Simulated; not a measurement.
# Calculated records

### Lattice dynamics of NbRu3C (Pm-3m)

The structure is cubic, space group Pm-3m (No. 221). Conventional cell: a = 4.009 Å, b = 4.009 Å, c = 4.009 Å, α = 90.00°, β = 90.00°, γ = 90.00°. Nearest to Nb lie 12 Ru at 2.83 Å. Ru has 2 C at 2.00 Å and 8 Ru at 2.83 Å and 4 Nb at 2.83 Å nearest. Nearest to C lie 6 Ru at 2.00 Å. Farther neighbours are not listed.

```xyz
5
Lattice="4.0091 0.0000 0.0000 0.0000 4.0091 0.0000 0.0000 0.0000 4.0091" Properties=species:S:1:pos:R:3 pbc="T T T"
Nb    0.0000    0.0000    0.0000
Ru    0.0000    2.0045    2.0045
Ru    2.0045    0.0000    2.0045
Ru    2.0045    2.0045    0.0000
C     2.0045    2.0045    2.0045
```

```
method                                                  : DFT PBEsol, scalar-relativistic, plane waves, PAW; PAW set soft_1
program                                                 : unnamed code
settings of one run                                     : cutoff 420 eV, 12×12×12 k-mesh, 2×2×2 q-mesh, Methfessel-Paxton occupations, smearing width 0.2 eV, PAW set soft 1
cost                                                    : 5 runs, 14 min in all on 4 threads of Arm Neoverse V1, shared host (the runs of this entry)
notes                                                   : With no gap, or one that is small against the smearing, the frequencies hang on the k mesh and the smearing, most of all near Kohn anomalies. The phonon runs are without spin polarisation, although the cell has an odd electron count. The PAW files were made for PBE and serve the other functionals too. The q mesh stands for a supercell only 8.0 Å across, so branches between the solved wavevectors are rough. These are harmonic frequencies at zero temperature: anharmonic shifts, linewidths and thermal expansion are left out.
space group after relaxation (within 0.01 Å)            : Pm-3m
volume per atom                                         : 12.9 Å³
electronic character                                    : no gap on this mesh
highest optical mode at the zone centre (no LO-TO term) : 568 cm⁻¹
lowest optical zone-centre mode                         : 70.5 cm⁻¹
lowest mode on the q mesh (acoustic modes at Γ apart)   : 52.0 cm⁻¹
highest frequency on the path or at a solved wavevector : 764 cm⁻¹
zero-point energy per atom                              : 44.9 meV
heat capacity at 300 K                                  : 21.5 J/(mol atoms K)
vibrational entropy at 300 K                            : 30.8 J/(mol atoms K)
Debye temperature (second moment)                       : 597 K
imaginary modes on the 2×2×2 q mesh                     : none
```

The structure is a minimum as far as tested: no mode is imaginary at the 4 irreducible wavevectors of the 2×2×2 mesh, and the softest away from the acoustic zeros lies at 52 cm⁻¹. The optical modes at Γ span 71 to 568 cm⁻¹.

[Logs are printed without paths, hosts, clocks, repeated set-up lines and the standing remarks that a program may print on its own settings, such as how far it seeks lower states.]

[Hosts, paths, dates, database ids (printed as entryN), source tags and the programs' standing remarks are cut or masked in the printed files.]
